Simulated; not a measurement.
## V_F in CaF2 (Fm-3m): convergence with the plane-wave cutoff

Question: how much does the plane-wave cutoff change the (+1/0) level of V_F in CaF2 (Fm-3m), and what does each choice cost? Model: a cell of 81 host atoms with 1 F taken out.

Program: an electronic-structure code. Level of theory: plane-wave PAW DFT; relaxations with PBEsol, then single points with PBEsol, on supercells at fixed charge in a uniform background. Results are calculated unless marked as measured.

## Step 1: Set-up

The cell holds 80 atoms: 27 Ca and 53 F. Its edges and angles: a = 11.498 Å, b = 11.498 Å, c = 11.498 Å, α = 60.0°, β = 60.0°, γ = 60.0°. It derives from CaF2 (space group Fm-3m). Nearest the centre at fractional (0.417, 0.417, 0.417): Ca42 at 2.35 Å, Ca48 at 2.35 Å, Ca66 at 2.35 Å, Ca40 at 2.35 Å, F38 at 2.71 Å, F32 at 2.71 Å, F14 at 2.71 Å, F11 at 2.71 Å. The cell carries charge +1.

Structure file:

```xyz
80
Lattice="0.0000 8.1305 8.1305 8.1305 0.0000 8.1305 8.1305 8.1305 0.0000" Properties=species:S:1:pos:R:3 pbc="T T T"
Ca    0.0000    0.0000    0.0000
F     4.0652    4.0652    4.0652
F     1.3550    1.3550    1.3550
Ca    2.7101    2.7101    0.0000
F     6.7754    6.7754    4.0652
F     4.0652    4.0652    1.3550
Ca    5.4203    5.4203    0.0000
F     9.4856    9.4856    4.0652
F     6.7754    6.7754    1.3550
Ca    2.7101    0.0000    2.7101
F     6.7754    4.0652    6.7754
F     4.0652    1.3550    4.0652
Ca    5.4202    2.7101    2.7101
F     9.4855    6.7754    6.7754
F     6.7754    4.0652    4.0652
Ca    8.1305    5.4203    2.7101
F    12.1957    9.4856    6.7754
F     9.4856    6.7754    4.0652
Ca    5.4203    0.0000    5.4203
F     9.4856    4.0652    9.4856
F     6.7754    1.3550    6.7754
Ca    8.1305    2.7101    5.4203
F    12.1957    6.7754    9.4856
F     9.4856    4.0652    6.7754
Ca   10.8407    5.4203    5.4203
F    14.9059    9.4856    9.4856
F    12.1957    6.7754    6.7754
Ca    0.0000    2.7101    2.7101
F     4.0652    6.7754    6.7754
F     1.3550    4.0652    4.0652
Ca    2.7101    5.4202    2.7101
F     6.7754    9.4855    6.7754
F     4.0652    6.7754    4.0652
Ca    5.4203    8.1305    2.7101
F     9.4856   12.1957    6.7754
F     6.7754    9.4856    4.0652
Ca    2.7101    2.7101    5.4202
F     6.7754    6.7754    9.4855
F     4.0652    4.0652    6.7754
Ca    5.4202    5.4202    5.4202
F     9.4855    9.4855    9.4855
Ca    8.1305    8.1305    5.4202
F    12.1957   12.1957    9.4855
F     9.4856    9.4856    6.7754
Ca    5.4203    2.7101    8.1305
F     9.4856    6.7754   12.1957
F     6.7754    4.0652    9.4856
Ca    8.1305    5.4202    8.1305
F    12.1957    9.4855   12.1957
F     9.4856    6.7754    9.4856
Ca   10.8407    8.1305    8.1305
F    14.9059   12.1957   12.1957
F    12.1957    9.4856    9.4856
Ca    0.0000    5.4203    5.4203
F     4.0652    9.4856    9.4856
F     1.3550    6.7754    6.7754
Ca    2.7101    8.1305    5.4203
F     6.7754   12.1957    9.4856
F     4.0652    9.4856    6.7754
Ca    5.4203   10.8407    5.4203
F     9.4856   14.9059    9.4856
F     6.7754   12.1957    6.7754
Ca    2.7101    5.4203    8.1305
F     6.7754    9.4856   12.1957
F     4.0652    6.7754    9.4856
Ca    5.4202    8.1305    8.1305
F     9.4855   12.1957   12.1957
F     6.7754    9.4856    9.4856
Ca    8.1305   10.8407    8.1305
F    12.1957   14.9059   12.1957
F     9.4856   12.1957    9.4856
Ca    5.4203    5.4203   10.8407
F     9.4856    9.4856   14.9059
F     6.7754    6.7754   12.1957
Ca    8.1305    8.1305   10.8407
F    12.1957   12.1957   14.9059
F     9.4856    9.4856   12.1957
Ca   10.8407   10.8407   10.8407
F    14.9059   14.9059   14.9059
F    12.1957   12.1957   12.1957
```

Known beforehand: the electronic dielectric constant, 2.32, and the static one, 8.08, computed on the host (DFPT, PBEsol).

The cell's shortest repeat is 11.5 Å.

## Step 2: Relaxing both charge states, PBEsol

The study needs fixed structures, so each charge is relaxed once, at one point at (¼, ¼, ¼), from small random displacements that break the symmetry of the site.

qp1.relax/input.yaml

```yaml
crystal:
  lattice:
    - [0.0, 2.71015139, 2.71015139]
    - [2.71015139, 0.0, 2.71015139]
    - [2.71015139, 2.71015139, 0.0]
  atoms:
    - { symbol: Ca, position: [0.0, 0.0, 0.0] }
    - { symbol: F, position: [0.75, 0.75, 0.75] }
    - { symbol: F, position: [0.25, 0.25, 0.25] }
  supercell: [3, 3, 3]
  defects: [{ vacancy: 41 }]
total_charge: 1
basis:
  ecutwfc: 420
  xc_grid: 2
hamiltonian:
  xc: pbesol
  pseudopotentials: { kind: paw, paw: { folder: soft_1 }, xc_functional: pbe }
kpoints:
  mp_grid: { grid: [1, 1, 1], shift: [0.25, 0.25, 0.25] }
scf:
  occupations: { method: fixed }
  max_iter: 60
output:
  forces: true
  charged_corrections:
    epsilon: 2.32
    static_epsilon: 8.08
    defect_position: [0.416667, 0.416667, 0.416667]
relax:
  f_tol: 0.015
  max_steps: 60
  random_displacement: { amplitude: 0.04, seed: 5893 }
checkpoint:
  write: "../qp1.relax.run"
  compress: false
  write_wavefunctions: true
  write_every: 100000
```

Command:

```bash
$ dft run input.yaml --threads 32 --pin off --max-ram 84787MiB --backend cuda --events-out ev --progress --plain --runs-dir out --max-vram 78GiB
```

Numbers of over 12 decimals in the logs are rounded to 6 here.

The log of the run:

```text
[... repeated set-up lines and file paths are left out, and long positions are rounded to six places ...]
Engine: dft, aarch64-unknown-linux-gnu
Pseudopotentials: kind: paw
Pseudopotential: Ca, paw, valence charge 10, recommended cutoff 420 eV (normal), soft_1/Ca.paw
Pseudopotential: F, paw, valence charge 7, recommended cutoff 420 eV (normal), soft_1/F.paw
Functional definition: PBEsol
  exchange = pbesol_x
  correlation = pbesol_c
[...]
Crystal: 80 atoms, lattice volume = 1074.916 Å³
Basis set: ecut = 420 eV, 20875 PW (Γ), exchange–correlation on 160×160×160 points (8 copies of the dense FFT grid, shifted against one another)
Bands: 400, of which v1, the nominal top of the filled ones, is band 320 counted from 1 (319 counted from 0)
Symmetry: 1 space group operations
k-points: 1
Non-local potential: Ca, projectors of the file, l = 0: 3, l = 1: 2, l = 2: 2
Non-local potential: F, projectors of the file, l = 0: 2, l = 1: 2, l = 2: 1
PAW form: soft (Blöchl's): semilocal exchange-correlation on the pseudo side does not see the compensation charge
PAW frozen core: Ca, regenerated for the run's functional, and the local potential with it (the file was generated under x = pbe(κ = 0.804, μ = 0.219515), c = pbe(β = 0.066725))
PAW frozen core: F, regenerated for the run's functional, and the local potential with it (the file was generated under x = pbe(κ = 0.804, μ = 0.219515), c = pbe(β = 0.066725))
PAW one-centre angular grid: Ca, 110 points (default); XC on 64 Gauss nodes
PAW one-centre angular grid: F, 110 points (default); XC on 64 Gauss nodes
Initial density: superposition of atomic densities (chi_scale 0.1, normalization cell, long waves kept (reshape's long-wave potential 0.34 eV rms))
Initial wavefunctions: pseudopotential atomic-orbital guess
[...]
Functional: x = pbesol(κ = 0.804, μ = 0.123457), c = pbesol(β = 0.046)
SCF iter   1: F=—  HF=-91115.630721 eV  |Δ(HF+E_count)|=         —  Δρ=1.72e-1  dr2=3.05e2  Hψ=1205
preconditioner: auto → Resta (q_TF=auto, 2.502 Å⁻¹)  ε∞=3.8  [insulator: Δε(μ)=1.875 eV  Ē_g=16.395 eV  n_scr=282 (ndim 8)  ℏωp=27.4 eV  f_vac=0.000  ε∞_Penn≈3.8]
SCF iter   2: F=—  HF=-91037.803090 eV  |Δ(HF+E_count)|=    7.78e1  Δρ=6.73e-2  dr2=3.45e1  Hψ=927
[...]
SCF iter  10: F=-91027.814623 eV  HF=-91027.814621 eV  |Δ(HF+E_count)|=   8.42e-6  Δρ=1.09e-5  dr2=1.70e-6  Hψ=1329
SCF 1 converged in 10 iterations: F = -91027.814623 eV  dr2 = 1.70e-6
[...]
relax step   1: F+E_penalty+E_count = -91027.81462292 eV  Δ(F+E_penalty+E_count) = +0.000e0 eV  max|allowed force component| = 1.376e0 eV/Å  Δτ_max = 0.0000 Å  (10 SCF iters, dr2 threshold 5.63e-6 eV, accepted)
[...]
relax step   2: F+E_penalty+E_count = -91029.25185859 eV  Δ(F+E_penalty+E_count) = -1.437e0 eV  max|allowed force component| = 3.485e-1 eV/Å  Δτ_max = 0.1984 Å  (7 SCF iters, dr2 threshold 1.00e-4 eV, accepted)
[...]
relax step   4: F+E_penalty+E_count = -91029.51206775 eV  Δ(F+E_penalty+E_count) = -9.881e-4 eV  max|allowed force component| = 7.149e-4 eV/Å  Δτ_max = 0.0103 Å  (6 SCF iters, accepted)
[...]
NSCF: frozen V_eff on 1 k-points
[...]
SCF converged after 6 iterations
Free energy (F): -91029.512068 eV
Harris-Foulkes:  -91029.512068 eV  (|F-HF|=4.36e-8)
Internal energy: -91029.512068 eV  (E = F + TS)
E sigma→0 (E₀):  -91029.512068 eV
Fermi energy:    3.232496 eV
--- Per-component energies (eV) ---
  E_band       = -4934.161577
  E_kinetic    = 17364.664019
  E_local      = -48074.259167  (includes V_loc(G=0)·N_el)
  E_nonlocal   = 7090.929938
  E_hartree    = 16997.347956
  E_xc         = -7478.371983
  E_vxc        = -9507.388065  (∫ρ·V_xc dr)
  E_paw        = -33276.649448  (= ΣΔE_a)
  E_vpaw       = -5802.857814  (= ΣTr[D̂ρ^β])
  E_aug_tail   = 0.036833  (compensation charges beyond the density's cutoff)
  E_ewald      = -43658.667128
  E_core_change = 5.456912  (= ΣΔE_core)
  E_smearing   = -0.000000  (= −TS)
  E_closure    = 0.000000  (closes the sum)
  E_deformation_potential = 15.343911  (in the stress; not in F)
  Σ components = -91029.512068   (vs F -91029.512068, Δ=0.00e0)
--- Forces (eV/Å), atoms counted from 1 ---
  atom   1  Ca    -0.00016993     0.00002765    -0.00002722
  atom   2  F     -0.00057821    -0.00036350    -0.00051792
  [... 2 atoms left out ...]
  atom   5  F     -0.00013596     0.00035145     0.00007815
  [... 1 atom left out ...]
  [... 74 more lines of this table ...]
  max |Σ_I F_I| component: 2.04e-5 eV/Å
--- Charged-cell corrections in eV (Makov–Payne, q = +1.000 e, ε = 8.080) ---
  F (periodic)     = -91029.512068  (uncorrected; the corrections below are reported, never added to it)
  E_corr1          = +0.251242  (monopole, q²α_M/2εL)
  F Makov-Payne    = -91029.260826  (F + E_corr1; no measured alignment; for a localised charge, not one spread in a band: unchecked)
  no potential alignment in this run, which stands beside a crystal: run the host's input off dft write-host-input, and read the two finished runs by dft place-levels (neither reads a slab, a wire or a sheet, whose cell leaves a vacuum)
--- Band table (eV) ---
  k-point 0: bands = ["-32.3322", "-32.3196", "-32.3160", "-32.3159", "-32.3125", "-32.3124", "-32.3116", "-32.3056", "-32.3056", [... rest cut ...]
--- Relaxed structure (4 steps of the walk, 4 accepted, 0 SCFs on fresh bases) ---
  F+E_penalty+E_count = -91029.51206775 eV   max|allowed force component| = 7.149e-4 eV/Å
  atoms:
    - { symbol: Ca, position: [0.000409, 0.000520, -7.309637792349201e-6] }
    - { symbol: F, position: [0.248264, 0.248384, 0.247854] }
    [... 2 atoms left out ...]
    - { symbol: F, position: [0.264907, 0.265061, 0.568134] }
    [... 1 atom left out ...]
  [... 74 more lines of this table ...]
```

Run time: 4 s. Hardware: 1 × NVIDIA GB200 with 32 threads of Arm Neoverse V2, shared host; peak memory 1.6 GiB; 10 s of CPU time.

The steps of the relaxation:

```tsv
step	energy less that of the first step (eV)	largest force component (eV/Å)
1	0.0000	1.3756
2	-1.4372	0.3485
3	-1.6965	0.0293
4	-1.6974	0.0007
```

The atoms that moved most (Å, from the sites as typed, ahead of the random displacement, the mean shift of all atoms taken out):

```tsv
atom	dx	dy	dz	length
F14	-0.242	0.000	0.000	0.242
F29	0.242	0.000	0.000	0.242
F5	0.000	0.000	0.242	0.242
F38	0.000	0.000	-0.241	0.241
F11	0.000	0.241	0.000	0.241
F32	0.000	-0.241	0.000	0.241
Ca42	0.092	0.092	-0.092	0.159
Ca66	-0.092	0.092	0.092	0.159
```

The atoms nearest to the centre after the run:

```tsv
atom	distance (Å)
F5	2.466
F14	2.467
F32	2.467
F29	2.470
F38	2.471
F11	2.471
Ca42	2.503
Ca66	2.507
Ca40	2.507
Ca48	2.508
```

```tsv
charge	moment set (μB)	steps	largest displacement (Å)	time
0	1	4	0.03	4.7 s
+1	0	4	0.24	4 s
```

The relaxation ends 21 meV an atom lower than the displaced start, with a largest force component of 7.2e-4 eV/Å.

## Step 3: First setting: 250 eV

Total energies converge slowly with the cutoff, but a level is a difference between cells with the same atoms, so much of the error should cancel. The host is run again at each cutoff.

qp1.e250/input.yaml

```yaml
crystal:
  checkpoint: "../qp1.relax.run"
  host: checkpoint
total_charge: 1
basis:
  ecutwfc: 250
  xc_grid: 2
hamiltonian:
  xc: pbesol
  pseudopotentials: { kind: paw, paw: { folder: soft_1 }, xc_functional: pbe }
kpoints:
  mp_grid: { grid: [1, 1, 1], shift: [0.25, 0.25, 0.25] }
scf:
  occupations: { method: fixed }
  max_iter: 60
output:
  forces: true
  charged_corrections:
    epsilon: 2.32
    static_epsilon: 8.08
    defect_position: [0.416667, 0.416667, 0.416667]
  eigenvalues: true
checkpoint:
  write: "../qp1.e250.run"
  compress: false
  write_wavefunctions: false
  write_every: 100000
```

The log of the run:

```text
[...]
Warning: basis.ecutwfc = 250 eV is below the records' recommended 420 eV, and the density's cutoff is lower with it unless basis.ecutrho_ratio is high enough to keep the records' density cutoff: compare with a run at a higher cutoff
crystal.checkpoint: the structure is that of <dir>, a `relax` run, at its step 4: its result, under pbesol at a charge of 1 e; 80 atoms read, 0 with a starting moment; no density is read with it (checkpoint.read); crystal.structure_sha256 for this input is
[...]
device memory: the entry about to start is reckoned to put 3.8 GiB on a device that reports 173.8 GiB free (of which the cap on the GPU budget leaves the run 78.0 GiB)
GPU FFT provider: cuFFT
GPU libraries: cuBLAS 13.8.1, cuFFT 12.4.0, cuSOLVER 12.3.2
GPU matrix products: emulated (plane waves: as basis.precision tells), large ones in fixed point in workspaces of 1.00 GiB
Crystal: 80 atoms, lattice volume = 1074.916 Å³
Basis set: ecut = 250 eV, 9577 PW (Γ), exchange–correlation on 120×120×120 points (8 copies of the dense FFT grid, shifted against one another)
Bands: 400, of which v1, the nominal top of the filled ones, is band 320 counted from 1 (319 counted from 0)
[... 1 set-up line as in the run before ...]
[...]
k-points: 1
[...]
GPU buffer pool allocated for 216000 grid points (all kernels)
GPU transforms: local potential and band sums: pruned to the plane-wave sphere, on 60×60×60
[...]
SCF iter   1: F=—  HF=-91029.195863 eV  |Δ(HF+E_count)|=         —  Δρ=2.12e-1  dr2=3.73e2  Hψ=1382
[...]
SCF iter   3: F=—  HF=-90922.991154 eV  |Δ(HF+E_count)|=    6.44e0  Δρ=2.45e-2  dr2=9.01e0  Hψ=591
automatic band count: iteration 3 solves 371 bands in place of 400: the levels show a gap, and the empty bands left out lie too high to hold charge; the band table lists the bands solved (type scf.n_extra_bands for more)
SCF iter   4: F=—  HF=-90920.894215 eV  |Δ(HF+E_count)|=    2.10e0  Δρ=6.42e-3  dr2=5.36e-1  Hψ=651
[...]
SCF iter  12: F=-90921.078785 eV  HF=-90921.078785 eV  |Δ(HF+E_count)|=   1.15e-8  Δρ=1.77e-6  dr2=3.87e-8  Hψ=1009
SCF 1 converged in 12 iterations: F = -90921.078785 eV  dr2 = 3.87e-8
[...]
SCF converged after 12 iterations
Free energy (F): -90921.078785 eV
[...]
Internal energy: -90921.078785 eV  (E = F + TS)
E sigma→0 (E₀):  -90921.078785 eV
Fermi energy:    3.109702 eV
[...]
--- Forces (eV/Å), atoms counted from 1 ---
  atom   1  Ca    -0.01400876    -0.01382963    -0.01386305
  atom   2  F      0.00176402     0.00199771     0.00183045
  [... 2 atoms left out ...]
  atom   5  F      0.00282465     0.00333425    -0.04612569
  [... 1 atom left out ...]
  [... 74 more lines of this table ...]
  max |Σ_I F_I| component: 3.57e-5 eV/Å
--- Charged-cell corrections in eV (Makov–Payne, q = +1.000 e, ε = 2.320 of the electrons, 8.080 with the ions) ---
[...]
E_corr1          = +0.875015  (monopole, q²α_M/2εL)
  F Makov-Payne    = n/a  (the rows are of the electrons' constant alone; dft place-levels tells what screens the charge)
[...]
--- Band table (eV) ---
[...]
```

Elapsed: 1.8 s, on 1 × NVIDIA GB200 with 32 threads; peak memory 1.2 GiB.

Both charges and the host at this setting go to place-levels, which corrects for the image charge and aligns the potentials.

levels.e250.yaml

```yaml
host:
  run: host.e250.run
states: [q0_M1.e250.run, qp1.e250.run]
geometry_from:
  q0_M1.e250.run: q0_M1.relax.run
  qp1.e250.run: qp1.relax.run
  host.e250.run: host.relax.run
```

Command:

```bash
$ dft place-levels levels.e250.yaml -- --threads 32 --pin off --max-ram 84787MiB
```

The log of the run:

```text
(+1/0) 5.969 eV above the valence edge, 1.337 eV under the conduction edge
  edges by pbesol, gap 7.306 eV; the host is sampled to repeats of 11.50 Å
  the defect's cells are sampled to repeats of 11.50 Å, like sampling
  charge +1: -90920.8986 eV with its correction of +0.180 eV, at epsilon 8.08, aligned at sites: -0.0710 eV, mean over 32 atomic sites at or beyond 5.75 Å from the defect at [0.4167, 0.4167, 0.4167], with +0.000000 for the charge's moments and without [...]
  charge 0: +0.000 eV for its dipole among its images, +0.000 omitted
  of states[1] (qp1.e250.run): how wide its charge is, is not read beside other atoms or cores, and a band state would take no correction. [...]
```

Run time: 0.16 s. Hardware: 32 threads.

At this setting the gap is 7.306 eV and (+1/0) lies 5.969 eV above the valence top.

## Step 4: The other settings

In the defect's inputs only the studied keys change. The next input; the others follow the same pattern (350 eV, 420 eV, 500 eV, 600 eV and 750 eV):

qp1.e300/input.yaml, as its differences from qp1.e250/input.yaml of step 3:

```diff
@@ -5,3 +5,3 @@
 basis:
-  ecutwfc: 250
+  ecutwfc: 300
   xc_grid: 2
@@ -23,3 +23,3 @@
 checkpoint:
-  write: "../qp1.e250.run"
+  write: "../qp1.e300.run"
   compress: false
```

420 eV: its level rests on band edges found in another way, so it is left out of the table.

## Step 5: Result against cost

Times of the states on 1 × NVIDIA GB200 with 32 threads of Arm Neoverse V2, shared host; the host is run again at each setting:

```tsv
plane-wave cutoff	gap (eV)	(+1/0) above the valence top (eV)	under the conduction bottom (eV)	level less that at 750 eV (meV)	time, both charge states	time, host and placing	peak memory of a state (GiB)
250 eV	7.306	5.969	1.337	43	3.6 s	1.9 s	1.2
300 eV	7.242	5.907	1.335	-19	3.5 s	1.7 s	1.3
350 eV	7.245	5.931	1.314	5	3.9 s	1.9 s	1.4
500 eV	7.245	5.926	1.319	-1	4.3 s	2.2 s	1.4
600 eV	7.244	5.926	1.319	0	4.4 s	1.7 s	1.5
750 eV	7.244	5.926	1.318	0	5.7 s	2 s	1.7
```

## Step 6: What came out

```yaml
plus_1_over_0_level_250_ev: 5.97 eV
plus_1_over_0_level_300_ev: 5.91 eV
plus_1_over_0_level_350_ev: 5.93 eV
plus_1_over_0_level_500_ev: 5.93 eV
plus_1_over_0_level_600_ev: 5.93 eV
plus_1_over_0_level_750_ev: 5.93 eV
```

In words: Over the settings in the table the level spans 0.062 eV; from 300 eV on, both the level and its depth under the conduction bottom lie within 0.02 eV of the reference (750 eV, 5.93 eV). The gap is off most at 250 eV, which moves it by 0.06 eV, and the level's depth under the conduction bottom by 0.02 eV. The largest miss of the level above the valence top is 43 meV, with 250 eV. The total energy of the charged cell falls by 108.6 eV over the same range, so nearly all of the basis error cancels in the level. Cell and atoms were held and forces were not judged; the files' recommended cutoff is 420 eV. Only the charges 0 and +1 were run, each from one start, so (+1/0) need not be a change between stable states. Left out of the table: 420 eV (5.93 eV), placed on band edges found in another way than the rows above. The program calls the alignment of potentials doubtful in this cell, and the corrections (0.17 and 0.00 eV for the two states) enter the level by their difference, 0.17 eV: its value is uncertain, though the differences between settings are less so. Limits: one k-point off the zone centre stands for the whole zone; PBEsol makes the gap too small and tends to spread out bound carriers.

[Logs are printed without paths, hosts, clocks, repeated set-up lines and the standing remarks that a program may print on its own settings, such as how far it seeks lower states.]

[Hosts, paths, dates, database ids (printed as entryN), source tags and the programs' standing remarks are cut or masked in the printed files.]

[Where a table of states has a column of steps, it counts the stored structures, which are thinned; the runs took as many ionic steps or more.]

[For some hosts the program warned that the k-mesh of the response run may be too coarse for force constants and the static dielectric constant; such warnings are not shown here.]
